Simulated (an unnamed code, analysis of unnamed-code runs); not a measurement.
# AlCl3 (C2/m): V_Cl (site 2), q = +1

How does the lattice of AlCl3 (C2/m) respond to V_Cl (site 2) at charge +1, and which states lie at the filling edge? The model is a cell of 64 host atoms with 1 Cl taken out.

Main program and level: unnamed code; plane-wave PAW DFT, LDA; relaxation and single points of a defect supercell at fixed charge in a uniform background.

## 1. The structure

The cell holds 63 atoms: 16 Al and 47 Cl. Its edges and angles: a = 11.684 Å, b = 11.684 Å, c = 11.979 Å, α = 99.1°, β = 99.1°, γ = 120.0°. It derives from AlCl3 (space group C2/m). Nearest the centre at fractional (0.535, 0.713, 0.384): Al57 at 2.30 Å, Al25 at 2.30 Å, Cl32 at 3.13 Å, Cl3 at 3.26 Å, Cl19 at 3.27 Å, Cl39 at 3.27 Å, Cl23 at 3.27 Å, Cl60 at 3.35 Å. The cell carries charge +1.

Coordinates:

```xyz
63
Lattice="5.8451 -10.1164 -0.0046 5.8451 10.1164 -0.0046 -3.7713 0.0000 11.3699" Properties=species:S:1:pos:R:3 pbc="T T T"
Al    2.9225   -3.3729   -0.0023
Al    2.9225    3.3729   -0.0023
Cl    3.1187    0.0000    4.3553
Cl    0.8407    0.0000    1.3250
Cl    3.9599    1.7935    1.3109
Cl   -0.0005    1.7935    4.3694
Cl   -0.0005   -1.7935    4.3694
Cl    3.9599   -1.7935    1.3109
Al    1.0369   -3.3729    5.6826
Al    1.0369    3.3729    5.6826
Cl    1.2331    0.0000   10.0403
Cl   -1.0449    0.0000    7.0099
Cl    2.0742    1.7935    6.9959
Cl   -1.8861    1.7935   10.0543
Cl   -1.8861   -1.7935   10.0543
Cl    2.0742   -1.7935    6.9959
Al    5.8451    1.6853   -0.0046
Al    5.8451    8.4311   -0.0046
Cl    6.0413    5.0582    4.3530
Cl    3.7632    5.0582    1.3227
Cl    6.8824    6.8517    1.3086
Cl    2.9221    6.8517    4.3670
Cl    2.9221    3.2647    4.3670
Cl    6.8824    3.2647    1.3086
Al    3.9594    1.6853    5.6803
Al    3.9594    8.4311    5.6803
Cl    4.1556    5.0582   10.0379
Cl    1.8776    5.0582    7.0076
Cl    4.9968    6.8517    6.9936
Cl    1.0364    6.8517   10.0520
Cl    1.0364    3.2647   10.0520
Cl    4.9968    3.2647    6.9936
Al    5.8451   -8.4311   -0.0046
Al    5.8451   -1.6853   -0.0046
Cl    6.0413   -5.0582    4.3530
Cl    3.7632   -5.0582    1.3227
Cl    6.8824   -3.2647    1.3086
Cl    2.9221   -3.2647    4.3670
Cl    2.9221   -6.8517    4.3670
Cl    6.8824   -6.8517    1.3086
Al    3.9594   -8.4311    5.6803
Al    3.9594   -1.6853    5.6803
Cl    4.1556   -5.0582   10.0379
Cl    1.8776   -5.0582    7.0076
Cl    4.9968   -3.2647    6.9936
Cl    1.0364   -3.2647   10.0520
Cl    1.0364   -6.8517   10.0520
Cl    4.9968   -6.8517    6.9936
Al    8.7676   -3.3729   -0.0070
Al    8.7676    3.3729   -0.0070
Cl    8.9638    0.0000    4.3507
Cl    6.6858    0.0000    1.3203
Cl    9.8050    1.7935    1.3063
Cl    5.8446   -1.7935    4.3647
Cl    9.8050   -1.7935    1.3063
Al    6.8820   -3.3729    5.6780
Al    6.8820    3.3729    5.6780
Cl    7.0782    0.0000   10.0356
Cl    4.8001    0.0000    7.0053
Cl    7.9193    1.7935    6.9912
Cl    3.9590    1.7935   10.0497
Cl    3.9590   -1.7935   10.0497
Cl    7.9193   -1.7935    6.9912
```

Screening for the image-charge correction: ε∞ = (3.40, 3.40, 3.03), ε0 = (6.45, 6.46, 3.66), computed on the host (DFPT, PBEsol, on the LDA cell), and a cell off the functional's own equilibrium shifts the ionic part.

The cell's shortest repeat is 11.7 Å.

## 2. Relaxation, LDA

Each atom starts 0.08 Å or so off its site in a random direction. Forces are taken at the zone centre alone. The cell holds 1 electron fewer than the neutral one, with a uniform background that keeps it neutral on the whole.

qp1.relax_smeared/input.yaml

```yaml
crystal:
  lattice:
    - [2.92254081, -5.05822434, -0.00231931]
    - [2.92254081, 5.05822434, -0.00231931]
    - [-1.88564401, 0.0, 5.68493488]
  atoms:
    - { symbol: Al, position: [0.83340909, 0.16659091, 0.0] }
    - { symbol: Al, position: [0.16659091, 0.83340909, 0.0] }
    - { symbol: Cl, position: [0.78092304, 0.78092304, 0.7667538] }
    - { symbol: Cl, position: [0.21907696, 0.21907696, 0.2332462] }
    - { symbol: Cl, position: [0.57478119, 0.92934732, 0.23121234] }
    - { symbol: Cl, position: [0.07065268, 0.42521881, 0.76878766] }
    - { symbol: Cl, position: [0.42521881, 0.07065268, 0.76878766] }
    - { symbol: Cl, position: [0.92934732, 0.57478119, 0.23121234] }
  supercell: [2, 2, 2]
  defects: [{ vacancy: 53 }]
total_charge: 1
basis:
  ecutwfc: 420
  xc_grid: 2
hamiltonian:
  xc: lda
kpoints:
  mp_grid: { grid: [1, 1, 1] }
scf:
  occupations: { method: fermi_dirac, width: 0.01 }
  max_iter: 60
output:
  forces: true
  charged_corrections: { epsilon: [3.4, 3.4, 3.03], static_epsilon: [6.45, 6.46, 3.66] }
relax:
  f_tol: 0.01
  max_steps: 80
  random_displacement: { amplitude: 0.08, seed: 7 }
checkpoint:
  write: "../qp1.relax_smeared.run"
  compress: false
  write_wavefunctions: true
  write_every: 100000
```

Command:

```console
dft run input.yaml --threads 4 --pin off --max-ram 7536MiB --backend cpu --events-out ev --progress --plain --runs-dir out
```

Numbers of over 12 decimals in the logs are rounded to 6 here.

The log of the run:

```text
[... repeated set-up lines and file paths are left out, and long positions are rounded to six places ...]
Engine: dft, x86_64-unknown-linux-gnu
Pseudopotentials: kind: paw
Pseudopotential: Al, paw, valence charge 3, recommended cutoff 420 eV (normal), Al.paw
Pseudopotential: Cl, paw, valence charge 7, recommended cutoff 420 eV (normal), Cl.paw
Functional definition: SPW92
  exchange = slater_x
  correlation = pw_c
Crystal: 63 atoms, lattice volume = 1344.280 Å³
Basis set: ecut = 420 eV, 26281 PW (Γ), exchange–correlation on 160×160×162 points (8 copies of the dense FFT grid, shifted against one another)
Bands: 251, of which v1, the nominal top of the filled ones, is band 188 counted from 1 (187 counted from 0)
Symmetry: 1 space group operations
k-points: 1
Non-local potential: Al, projectors of the file, l = 0: 2, l = 1: 2, l = 2: 1
Non-local potential: Cl, projectors of the file, l = 0: 2, l = 1: 2, l = 2: 2
PAW form: soft (Blöchl's): semilocal exchange-correlation on the pseudo side does not see the compensation charge
PAW frozen core: Al, regenerated for the run's functional, and the local potential with it (the file was generated under x = pbe(κ = 0.804, μ = 0.219515), c = pbe(β = 0.066725))
PAW frozen core: Cl, regenerated for the run's functional, and the local potential with it (the file was generated under x = pbe(κ = 0.804, μ = 0.219515), c = pbe(β = 0.066725))
PAW one-centre angular grid: Al, 110 points (default); XC on 64 Gauss nodes
PAW one-centre angular grid: Cl, 110 points (default); XC on 64 Gauss nodes
Initial density: superposition of atomic densities (neutral atoms scaled as one to the charged cell's electrons: chi_scale 0, normalization atom), corrected by the library's trained network
Initial wavefunctions: pseudopotential atomic-orbital guess
Functional: x = slater, c = lda
SCF iter   1: F=—  HF=-57375.688232 eV  |F-HF|=—  |Δ(HF+E_count)|=         —  Δρ=6.17e-3  dr2=9.30e-1  ethr=1.77e-3  ⟨swp⟩=7.0  Hψ=1155  notcnv=0  defer=46
preconditioner: auto → Resta (q_TF=auto, 2.206 Å⁻¹)  ε∞=3.5  [insulator: Δε(μ)=2.571 eV  Ē_g=12.418 eV  σ=0.010 eV  W_gap=1.00  n_scr=238 (ndim 8)  ℏωp=19.6 eV  f_vac=0.029  D(μ)=0.00/eV (n_scr^D=0)  ε∞_Penn≈3.5]
SCF iter   2: F=—  HF=-57375.467554 eV  |F-HF|=—  |Δ(HF+E_count)|=   2.21e-1  Δρ=3.39e-3  dr2=2.69e-1  ethr=2.47e-4  ⟨swp⟩=3.0  Hψ=296  notcnv=0  defer=58
SCF iter   3: F=—  HF=-57375.378436 eV  |F-HF|=—  |Δ(HF+E_count)|=   8.91e-2  Δρ=6.07e-4  dr2=1.55e-2  ethr=7.16e-5  ⟨swp⟩=3.0  Hψ=344  notcnv=0  defer=58
SCF iter   4: F=—  HF=-57375.375789 eV  |F-HF|=—  |Δ(HF+E_count)|=   2.65e-3  Δρ=2.12e-4  dr2=1.39e-3  ethr=4.12e-6  ⟨swp⟩=3.0  Hψ=389  notcnv=0  defer=58
SCF iter   5: F=—  HF=-57375.376909 eV  |F-HF|=—  |Δ(HF+E_count)|=   1.12e-3  Δρ=7.62e-5  dr2=1.66e-4  ethr=3.70e-7  ⟨swp⟩=2.0  Hψ=394  notcnv=0  defer=58
SCF iter   6: F=—  HF=-57375.376923 eV  |F-HF|=—  |Δ(HF+E_count)|=   1.38e-5  Δρ=2.10e-5  dr2=1.30e-5  ethr=4.41e-8  ⟨swp⟩=2.0  Hψ=352  notcnv=0  defer=58
SCF iter   7: F=-57375.376927 eV  HF=-57375.376927 eV  |F-HF|=4.35e-7  |Δ(HF+E_count)|=   4.29e-6  Δρ=7.02e-6  dr2=1.35e-6  ethr=6.65e-10  ⟨swp⟩=4.0  Hψ=772  notcnv=0
SCF 1 converged in 7 iterations: F = -57375.376927 eV  dr2 = 1.35e-6
  greatest PAW one-centre occupation: 0.902 electrons in one spin orbital (limit 2), on the Cl atom at site 31 (counted from 0), in its partial waves of l = 0
relax step   1: F+E_penalty+E_count = -57375.37692677 eV  Δ(F+E_penalty+E_count) = +0.000e0 eV  max|allowed force component| = 2.957e0 eV/Å  Δτ_max = 0.0000 Å  (7 SCF iters, dr2 threshold 2.50e-6 eV, accepted)
[... the SCF cycles and remarks between the steps are left out from here to the last step ...]
relax step   2: F+E_penalty+E_count = -57377.53064936 eV  Δ(F+E_penalty+E_count) = -2.154e0 eV  max|allowed force component| = 1.487e0 eV/Å  Δτ_max = 0.1946 Å  (6 SCF iters, dr2 threshold 1.00e-4 eV, accepted)
relax step   3: F+E_penalty+E_count = -57378.36911007 eV  Δ(F+E_penalty+E_count) = -8.385e-1 eV  max|allowed force component| = 2.678e-1 eV/Å  Δτ_max = 0.2000 Å  (6 SCF iters, dr2 threshold 1.00e-4 eV, accepted)
relax step   4: F+E_penalty+E_count = -57378.41743877 eV  Δ(F+E_penalty+E_count) = -4.833e-2 eV  max|allowed force component| = 1.682e-1 eV/Å  Δτ_max = 0.0845 Å  (6 SCF iters, dr2 threshold 4.48e-6 eV, accepted)
relax step   5: F+E_penalty+E_count = -57378.42469141 eV  Δ(F+E_penalty+E_count) = -7.253e-3 eV  max|allowed force component| = 1.836e-2 eV/Å  Δτ_max = 0.0197 Å  (5 SCF iters, dr2 threshold 1.77e-6 eV, accepted)
SCF iter   1: F=—  HF=-57378.423994 eV  |F-HF|=—  |Δ(HF+E_count)|=         —  Δρ=1.40e-4  dr2=2.95e-4  ethr=8.19e-7  ⟨swp⟩=5.0  Hψ=607  notcnv=0  defer=58
SCF iter   2: F=—  HF=-57378.423937 eV  |F-HF|=—  |Δ(HF+E_count)|=   5.75e-5  Δρ=7.13e-5  dr2=7.03e-5  ethr=7.85e-8  ⟨swp⟩=1.0  Hψ=289  notcnv=0  defer=58
SCF iter   3: F=—  HF=-57378.424907 eV  |F-HF|=—  |Δ(HF+E_count)|=   9.70e-4  Δρ=1.27e-5  dr2=3.91e-6  ethr=1.87e-8  ⟨swp⟩=3.0  Hψ=308  notcnv=0  defer=58
SCF iter   4: F=—  HF=-57378.424906 eV  |F-HF|=—  |Δ(HF+E_count)|=   1.21e-6  Δρ=3.41e-6  dr2=2.52e-7  ethr=1.04e-9  ⟨swp⟩=2.0  Hψ=334  notcnv=0  defer=58
SCF iter   5: F=-57378.424906 eV  HF=-57378.424906 eV  |F-HF|=1.30e-8  |Δ(HF+E_count)|=   4.46e-8  Δρ=1.06e-6  dr2=2.36e-8  ethr=2.66e-11  ⟨swp⟩=4.0  Hψ=746  notcnv=0
SCF 6 converged in 5 iterations: F = -57378.424906 eV  dr2 = 2.36e-8
relax step   6: F+E_penalty+E_count = -57378.42490555 eV  Δ(F+E_penalty+E_count) = -2.141e-4 eV  max|allowed force component| = 8.249e-3 eV/Å  Δτ_max = 0.0052 Å  (5 SCF iters, accepted)
NSCF: frozen V_eff on 1 k-points
the band table was solved once a step of the walk had ended and its energy, with any forces and stress, was formed, with the checks that follow a solve (1267 applications of the Hamiltonian). They found nothing against the state; [...]
SCF converged after 5 iterations
Free energy (F): -57378.424906 eV
Harris-Foulkes:  -57378.424906 eV  (|F-HF|=1.30e-8)
Internal energy: -57378.424906 eV  (E = F + TS)
E sigma→0 (E₀):  -57378.424906 eV
Fermi energy:    4.694286 eV
--- Per-component energies (eV) ---
  E_band       = -1004.265182
  E_kinetic    = 7999.977415
  E_local      = -12040.197480  (includes V_loc(G=0)·N_el)
  E_nonlocal   = 1574.695905
  E_hartree    = 3813.287792
  E_xc         = -5619.081717
  E_vxc        = -6193.879775  (∫ρ·V_xc dr)
  E_paw        = -36471.868717  (= ΣΔE_a)
  E_vpaw       = 28.559407  (= ΣTr[D̂ρ^β])
  E_aug_tail   = 0.004629  (compensation charges beyond the density's cutoff)
  E_ewald      = -16645.087308
  E_core_change = 9.844576  (= ΣΔE_core)
  E_smearing   = -0.000000  (= −TS)
  E_closure    = 0.000000  (closes the sum)
  E_deformation_potential = 10.657869  (in the stress; not in F)
  Σ components = -57378.424906   (vs F -57378.424906, Δ=0.00e0)
--- Forces (eV/Å), atoms counted from 1 ---
  atom   1  Al    -0.00072610     0.00824865    -0.00250097
  atom   2  Al    -0.00086543     0.00717011    -0.00283269
  atom   3  Cl     0.00006693    -0.00014695    -0.00110017
  [... 15 atoms left out ...]
  atom  19  Cl    -0.00052287    -0.00177223     0.00005262
  [... 3 atoms left out ...]
  atom  23  Cl     0.00308745     0.00194051     0.00184560
  atom  24  Cl    -0.00060806     0.00107259    -0.00026753
  atom  25  Al     0.00030499    -0.00244502     0.00170805
  [... 6 atoms left out ...]
  atom  32  Cl    -0.00006128    -0.00205198    -0.00118582
  [... 6 atoms left out ...]
  atom  39  Cl    -0.00133124     0.00120613     0.00111118
  [... 17 atoms left out ...]
  atom  57  Al     0.00061261     0.00245833     0.00180010
  [... 1 atom left out ...]
  atom  59  Cl     0.00340292     0.00349519    -0.00015862
  atom  60  Cl    -0.00403140    -0.00047660    -0.00235711
  [... 3 atoms left out ...]
  max |Σ_I F_I| component: 1.13e-5 eV/Å
--- Charged-cell corrections in eV (Makov–Payne, q = +1.000 e, ε = [6.450, 6.460, 3.660]) ---
  F (periodic)     = -57378.424906  (uncorrected; the corrections below are reported, never added to it)
  E_corr1          = +0.336081  (monopole, q²α_M/2ε̄L, of the cell on which ε is isotropic)
  F Makov-Payne    = -57378.088824  (F + E_corr1; no measured alignment; for a localised charge, not one spread in a band: unchecked)
  no potential alignment in this run, which stands beside a crystal: run the host's input off dft write-host-input, and read the two finished runs by dft place-levels (neither reads a slab, a wire or a sheet, whose cell leaves a vacuum)
--- Band table (eV) ---
  k-point 0: bands = ["-12.8114", "-12.4122", "-12.3379", "-12.3068", [... 243 left out ...] "11.2932", "11.3281", "11.3607", "11.3949"]
--- Relaxed structure (6 steps of the walk, 6 accepted, 0 SCFs on fresh bases) ---
  F+E_penalty+E_count = -57378.42490555 eV   max|allowed force component| = 8.249e-3 eV/Å
  atoms:
    - { symbol: Al, position: [0.417192, 0.083187, -0.000401] }
    - { symbol: Al, position: [0.083242, 0.416540, 0.000300] }
    - { symbol: Cl, position: [0.400255, 0.403255, 0.378245] }
    [... 15 atoms left out ...]
    - { symbol: Cl, position: [0.401986, 0.897800, 0.387826] }
    [... 3 atoms left out ...]
    - { symbol: Cl, position: [0.217807, 0.531068, 0.388504] }
    - { symbol: Cl, position: [0.464440, 0.787141, 0.114741] }
    - { symbol: Al, position: [0.401903, 0.558245, 0.514127] }
    [... 6 atoms left out ...]
    - { symbol: Cl, position: [0.470808, 0.781021, 0.595205] }
    [... 6 atoms left out ...]
    - { symbol: Cl, position: [0.708929, 0.021316, 0.379495] }
    [... 17 atoms left out ...]
    - { symbol: Al, position: [0.598798, 0.951679, 0.514413] }
    [... 1 atom left out ...]
    - { symbol: Cl, position: [0.610535, 0.611863, 0.613479] }
    - { symbol: Cl, position: [0.785003, 0.959573, 0.611526] }
    [... 3 atoms left out ...]
```

Elapsed: 18 s, on 4 threads of Intel Xeon Platinum 8488C (Sapphire Rapids), shared host; peak memory 1.3 GiB.

Relaxation path:

| step | energy less that of the first step (eV) | largest force component (eV/Å) |
| --- | --- | --- |
| 1 | 0.0000 | 2.9569 |
| 2 | -2.1537 | 1.4871 |
| 3 | -2.9922 | 0.2678 |
| 4 | -3.0405 | 0.1682 |
| 5 | -3.0478 | 0.0184 |
| 6 | -3.0480 | 0.0082 |

The atoms that moved most (Å, from the sites as typed, ahead of the random displacement, the mean shift of all atoms taken out):

| atom | dx | dy | dz | length |
| --- | --- | --- | --- | --- |
| Al57 | 0.234 | 0.207 | 0.166 | 0.353 |
| Al25 | -0.293 | -0.094 | 0.163 | 0.348 |
| Cl32 | 0.069 | -0.117 | -0.230 | 0.267 |
| Cl44 | 0.080 | 0.131 | 0.136 | 0.205 |
| Cl13 | -0.159 | -0.007 | 0.123 | 0.201 |
| Cl3 | 0.145 | 0.040 | -0.056 | 0.160 |
| Cl39 | -0.092 | -0.095 | -0.054 | 0.142 |
| Cl19 | 0.087 | -0.032 | 0.052 | 0.106 |

The largest force component ends at 0.0082 eV/Å, within the tolerance of 0.01 eV/Å. The energy fell by 3.05 eV, counted from the randomly displaced start.

The atoms nearest to the centre after the run:

| atom | distance (Å) |
| --- | --- |
| Al25 | 2.634 |
| Al57 | 2.640 |
| Cl32 | 2.855 |
| Cl3 | 3.121 |
| Cl39 | 3.150 |
| Cl19 | 3.236 |
| Cl23 | 3.240 |
| Cl60 | 3.293 |
| Cl59 | 3.314 |

(Part 1 of 2 ends here.)

[Logs are printed without paths, hosts, clocks, repeated set-up lines and the standing remarks that a program may print on its own settings, such as how far it seeks lower states.]

[Hosts, paths, dates, database ids (printed as entryN), source tags and the programs' standing remarks are cut or masked in the printed files.]

[A defect's name tells the site on which it was built; relaxed atoms can leave that site.]

[For some hosts the program warned that the k-mesh of the response run may be too coarse for force constants and the static dielectric constant; such warnings are not shown here.]
